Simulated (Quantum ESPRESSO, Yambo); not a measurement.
# A GW chain in Yambo: SnS2 (P-3m1), part 2 of 3

Wanted: ground state, empty states, screening and self-energy for SnS2 (P-3m1).

Quantum ESPRESSO 7.5 and Yambo 5.3.0; PBE and many-body steps on it, plane waves. Known limits of the many-body steps: not at the basis limit; no spin-orbit coupling; coarse k mesh.

So far. Step 2 (Ground state): The gap is indirect, with the least direct gap 0.44 eV higher. Step 3 (Bands along the symmetry lines): The gap is 1.368 eV, −0.076 eV from the run before at this level.

## 4. Empty states on the mesh, 3×3×2 mesh, 117 bands

Level of this step: DFT, PBE, plane waves, norm-conserving pseudopotentials (Quantum ESPRESSO).

The sums over transitions need many empty states on a uniform mesh; this step solves for them.

pw.in reads:

```
&control
  calculation = 'nscf'
  prefix = 'x'
  outdir = 'o'
  pseudo_dir = 'pseudo'
/
&system
  ibrav = 0
  nat = 3
  ntyp = 2
  ecutwfc = 84.0
  nbnd = 117
  force_symmorphic = .true.
/
&electrons
  conv_thr = 1e-9
  electron_maxstep = 80
  diago_full_acc = .true.
  diago_thr_init = 5e-6
/
ATOMIC_SPECIES
  Sn 118.71 Sn.upf
  S 32.06 S.upf
CELL_PARAMETERS angstrom
  3.6455998776 0.0000000284 0.0000000000
  -1.8227999634 3.1571820918 0.0000000000
  0.0000000000 0.0000000000 5.8934000000
ATOMIC_POSITIONS crystal
  Sn 0.0000000000 0.0000000000 0.0000000000
  S 0.3333333333 0.6666666667 0.2527495428
  S 0.6666666667 0.3333333333 0.7472504572
K_POINTS automatic
  3 3 2 0 0 0
```

The run is started by

```
$ OMP_NUM_THREADS=1 mpirun -n 8 pw.x -nk 4 -in pw.in > pw.out
```

Log:

```text
[banner, memory and clock lines left out]
Program PWSCF v.7.5 starts

     Atomic positions and unit cell read from directory:
     o/x.save/

     Message from routine setup:
     using ibrav=0 with symmetry is DISCOURAGED, use correct ibrav instead

     bravais-lattice index     =            0
     lattice parameter (alat)  =       6.8892  a.u.
     unit-cell volume          =     457.7530 (a.u.)^3
     number of atoms/cell      =            3
     number of atomic types    =            2
     number of electrons       =        34.00
     number of Kohn-Sham states=          117
     kinetic-energy cutoff     =      84.0000  Ry
     charge density cutoff     =     336.0000  Ry
     Exchange-correlation= PBE
                           (   1   4   3   4   0   0   0)

     celldm(1)=   6.889185  celldm(2)=   0.000000  celldm(3)=   0.000000
     celldm(4)=   0.000000  celldm(5)=   0.000000  celldm(6)=   0.000000

     crystal axes: (cart. coord. in units of alat)
               a(1) = (   1.000000   0.000000   0.000000 )
               a(2) = (  -0.500000   0.866025   0.000000 )
               a(3) = (   0.000000   0.000000   1.616579 )

     reciprocal axes: (cart. coord. in units 2 pi/alat)
               b(1) = (  1.000000  0.577350 -0.000000 )
               b(2) = ( -0.000000  1.154701  0.000000 )
               b(3) = (  0.000000 -0.000000  0.618590 )
     Pseudo is Norm-conserving + core correction, Zval = 22.0
     Generated using ONCVPSP code by D. R. Hamann
     Using radial grid of 1628 points,  6 beta functions with:
     Pseudo is Norm-conserving + core correction, Zval =  6.0
     Generated using ONCVPSP code by D. R. Hamann
     Using radial grid of 1146 points,  6 beta functions with:
     Sn               22.00   118.71000     Sn( 1.00)
     S                 6.00    32.06000     S ( 1.00)

     12 Sym. Ops., with inversion, found

   Cartesian axes

     site n.     atom                  positions (alat units)
         1        Sn     tau(   1) = (   0.0000000   0.0000000   0.0000000  )
         2        S      tau(   2) = (  -0.0000000   0.5773503   0.4085896  )
         3        S      tau(   3) = (   0.5000000   0.2886751   1.2079894  )

     number of k points=     6
                       cart. coord. in units 2pi/alat
        k(    1) = (   0.0000000   0.0000000   0.0000000), wk =   0.1111111
        k(    2) = (   0.0000000   0.0000000  -0.3092951), wk =   0.1111111
        k(    3) = (  -0.0000000   0.3849002   0.0000000), wk =   0.6666667
        k(    4) = (  -0.0000000   0.3849002  -0.3092951), wk =   0.6666667
        k(    5) = (   0.3333333   0.5773503   0.0000000), wk =   0.2222222
        k(    6) = (   0.3333333   0.5773503  -0.3092951), wk =   0.2222222

     Dense  grid:    47651 G-vectors     FFT dimensions: (  45,  45,  72)

     The potential is recalculated from file :
     o/x.save/charge-density

     Starting wfcs are   21 randomized atomic wfcs +   96 random wfcs

     Band Structure Calculation

     End of band structure calculation

          k = 0.0000 0.0000 0.0000 (  5931 PWs)   bands (ev):

  -121.4968 -77.2761 -77.2761 -77.2675 -13.5095 -13.5095 -13.4680 -13.4415
   -13.4415  -6.3001  -4.2810   1.7480   6.8768   6.8768   7.1263   7.1263
     7.4434   9.3638  11.1719  12.9221  12.9221  16.3131  16.9771  16.9771
[...]
[... 3 further rows ...]
[...]
72.6554  73.1009  73.1009  73.2911  73.5791

          k = 0.0000 0.0000-0.3093 (  5936 PWs)   bands (ev):

[...]
[... 3 further rows ...]
[...]
69.8941  70.1089  71.1854  71.3827  73.0942

          k =-0.0000 0.3849 0.0000 (  5960 PWs)   bands (ev):

[...]
51.3272  51.8013  52.0656  52.7524  53.2977  53.7243  54.3649  55.2286
     [... 3 further rows ...]
    68.9548  69.5324  69.6048  70.2432  70.3209  70.6936  72.4925  72.6224
    73.0970  73.2621  73.3563  74.0656  74.1608

          k =-0.0000 0.3849-0.3093 (  5940 PWs)   bands (ev):

     [... further k-points ...]

     highest occupied, lowest unoccupied level (ev):     7.4434    9.3137

     XML data file, pseudopotentials, collected wavefunctions
```

The job ended after 7.8 s (8 MPI ranks of Arm Neoverse V1, shared host; peak memory 0.62 GiB).

This step gave:

```
gap                                                           : 1.870 eV
k of the valence top                                          : 0, 0, 0
k of the conduction bottom                                    : 0, 0.3333, -0.5
least direct gap                                              : 1.920 eV
k points computed                                             : 6
lowest point of the top converged band, above the valence top : 65.6509 eV
```

On this mesh the gap is 1.870 eV. The earlier step found 1.444 eV, so this mesh misses an edge.

## 5. Conversion and set-up

This step: Yambo 5.3.0; conversion and set-up on PBE, plane waves, norm-conserving pseudopotentials.

The states are converted to the many-body program's format and the q mesh is built.

The run is started by

```
$ (cd o/x.save; p2y > p2y.log; mv SAVE ../..); yambo > setup.log
```

Log:

```text
 Yambo, version 5.3.0

 [02] CORE Variables Setup
 =========================

  [02.01] Unit cells
  ==================

  Cell kind             :  HCP
  Atoms in the cell     :  Sn  S
  number of Sn atoms    :  1
  number of S  atoms    :  2

  List of atomic masses
  Mass of Sn    :  118.7100
  Mass of S     :  32.06000

  List of atomic coordinates    : [cc]
  Sn1       :  0.000000  0.000000  0.000000  order 1
  S1       : -0.313360E-7   3.97747      2.81485     order 2
  S2       :  3.444593  1.988737  8.322063  order 3

  Alat factors          :   6.88919   5.96621  11.13691 [a.u.]
  Direct lattice volume :  457.7530 [a.u.]
  Direct lattice vectors:  A[ 1 ]  A[ 2 ]  A[ 3 ]
   A[ 1 ]:   1.00000     0.899536E-8   0.00000     [iru]
    6.88919     0.536682E-7   0.00000     [cc]
   A[ 2 ]: -0.500000  1.000000  0.000000  [iru]
  -3.444593  5.966209  0.000000  [cc]
   A[ 3 ]:  0.000000  0.000000  1.000000  [iru]
    0.00000   0.00000  11.13691  [cc]

  Recip. lattice volume :  0.541887 [a.u.]
  Recip. lattice vectors:  B[ 1 ]  B[ 2 ]  B[ 3 ]
   B[ 1 ]:  1.000000  0.500000  0.000000  [iku]
   0.912036  0.526564 -0.000000  [cc]
   B[ 2 ]: -0.899536E-8   1.00000      0.00000     [iku]
  -0.820410E-8   1.05313      0.00000     [cc]
   B[ 3 ]:  0.000000  0.000000  1.000000  [iku]
   0.000000 -0.000000  0.564177  [cc]

  [02.02] Symmetries
  ==================

  Inversion symmetry    : yes
  Spatial inversion     : yes
  Inversion index       :   7
  K-space Time-reversal : no
  Magnetic symmetries   : no
  Group table correct   : yes
  Symmetries units      :  [cc]

   [S  1]:   1.0000      0.31582E-24   0.0000      0.18567E-15   1.0000       0.0000       0.0000       0.0000       1.0000
   [S  2]:   1.00000     0.155804E-7   0.00000     0.155835E-7  -1.00000      0.00000      0.00000      0.00000     -1.00000
   [S  3]: -0.500000  0.866025  0.000000 -0.866025 -0.500000  0.000000  0.000000  0.000000  1.000000
[...]
[S 11]:  0.500000  0.866025  0.000000  0.866025 -0.500000  0.000000  0.000000  0.000000  1.000000
   [S 12]:  0.500000 -0.866025  0.000000 -0.866025 -0.500000  0.000000  0.000000  0.000000  1.000000

  [02.03] Reciprocal space
  ========================

  nG shells         :  2195
  nG charge         :   47651
  nG WFs            :   7293
  nC WFs            :   6000
  G-vecs. in first 80 shells:  [ Number ]
     1    3    9   11   23   35   37   43   55
    67   73   85   97   99  111  123  135  147
   159  161  185  197  221  233  245  251  263
[...]
941   965   977   989  1001  1013  1015  1039
  ...
  Shell energy in first 80 shells:  [ mHa ]
[...]
9509.23      9611.09      9755.38      10016.4      10185.4      10305.0      10536.3      10633.2      10695.4
    10720.2      10740.0      11172.8      11187.7      11419.0      11645.3      11680.0      11804.5      11849.1
[...]
K_min[ 3 ] : -0.33333      0.45917E-11   0.0000     [rlu]
  Grid dimensions      :  2  3  3
  K lattice UC volume  :  0.030105 [a.u.]

  IBZ K-points                                      :   6
  BZ  K-points                                      :  18

  K/Q-points units:
  rlu = crystal or reduced units; cc = cartesian coordinates; iku = interal k-units

  K [1]          [rlu]:  0.000000  0.000000  0.000000
         WF components:   5931
  K [2]          [rlu]:  0.000000  0.000000 -0.500000
         WF components:   5936
  K [3]          [rlu]:  0.75662E-24  0.33333       0.0000
         WF components:   5960
  K [4]          [rlu]:  0.75662E-24  0.33333     -0.50000
         WF components:   5940
  K [5]          [rlu]:  0.333333  0.333333  0.000000
         WF components:   6000
  K [6]          [rlu]:  0.333333  0.333333 -0.500000
         WF components:   5952

  [02.05] Energies & Occupations
  ==============================

  [X] === General ===
  [X] Electronic Temperature                        :  0.000000  0.000000 [eV K]
  [X] Bosonic    Temperature                        :  0.000000  0.000000 [eV K]
  [X] Finite Temperature mode                       : no
  [X] El. density                                   :  0.50124E+24 [cm-3]
  [X] Fermi Level                                   :  7.443394 [eV]

  [X] === Gaps and Widths ===
  [X] Conduction Band Min                           :  1.870315 [eV]
  [X] Valence Band Max                              :  0.000000 [eV]
  [X] Filled Bands                                  :  17
  [X] Empty Bands                                   :   18  117
  [X] Direct Gap                                    :  1.920360 [eV]
  [X] Direct Gap localized at k                     :  1
  [X] Indirect Gap                                  :  1.870315 [eV]
  [X] Indirect Gap between kpts                     :   1   4
  [X] Last valence band width                       :  1.427713 [eV]
  [X] 1st conduction band width                     :  1.258404 [eV]

  E @ K [1]:  [eV]
  -128.9401  -84.7195  -84.7195  -84.7109  -20.9529  -20.9529  -20.9114  -20.8849
[...]
occ @ K [1]
[...]
E @ K [2]:  [eV]
[...]
occ @ K [2]
[...]
E @ K [3]:  [eV]
[...]
occ @ K [3]
[...]
E @ K [4]:  [eV]
[...]
occ @ K [4]
[...]
E @ K [5]:  [eV]
[...]
occ @ K [5]
[...]
E @ K [6]:  [eV]
[...]
occ @ K [6]
[...]
0.000000  0.000000  0.000000  0.000000  0.000000  0.000000  0.000000  0.000000
   0.000000  0.000000  0.000000  0.000000  0.000000  0.000000  0.000000  0.000000

 [03] Transferred momenta grid and indexing
 ==========================================

 IBZ Q-points                                      :   6
 BZ  Q-points                                      :  18

 K/Q-points units:
 rlu = crystal or reduced units; cc = cartesian coordinates; iku = interal k-units

 Q [1]          [rlu]:  0.000000  0.000000  0.000000
 Q [2]          [rlu]:  0.000000  0.000000 -0.500000
 Q [3]          [rlu]:  0.71465E-16  0.33333       0.0000
 Q [4]          [rlu]:  0.71465E-16  0.33333     -0.50000
 Q [5]          [rlu]:  0.333333  0.333333  0.000000
 Q [6]          [rlu]:  0.333333  0.333333 -0.500000

  [03.01] X indexes
  =================

   [03.01.01] Sigma indexes
   ========================

 [06] Game Over & Game summary
```

Hardware: 1 MPI rank.

(Part 2 of 3 ends here.)

[Paths, hosts, dates, memory and timing lines, banners, echoed tables and standing remarks are left out of the program output.]

[Logs are printed without paths, hosts, clocks, repeated set-up lines and the standing remarks that a program may print on its own settings, such as how far it seeks lower states.]

[Runs of the session that timed out or met a known fault of the program may be left out.]

[Hosts, paths, dates, database ids (printed as entryN), source tags and the programs' standing remarks are cut or masked in the printed files.]
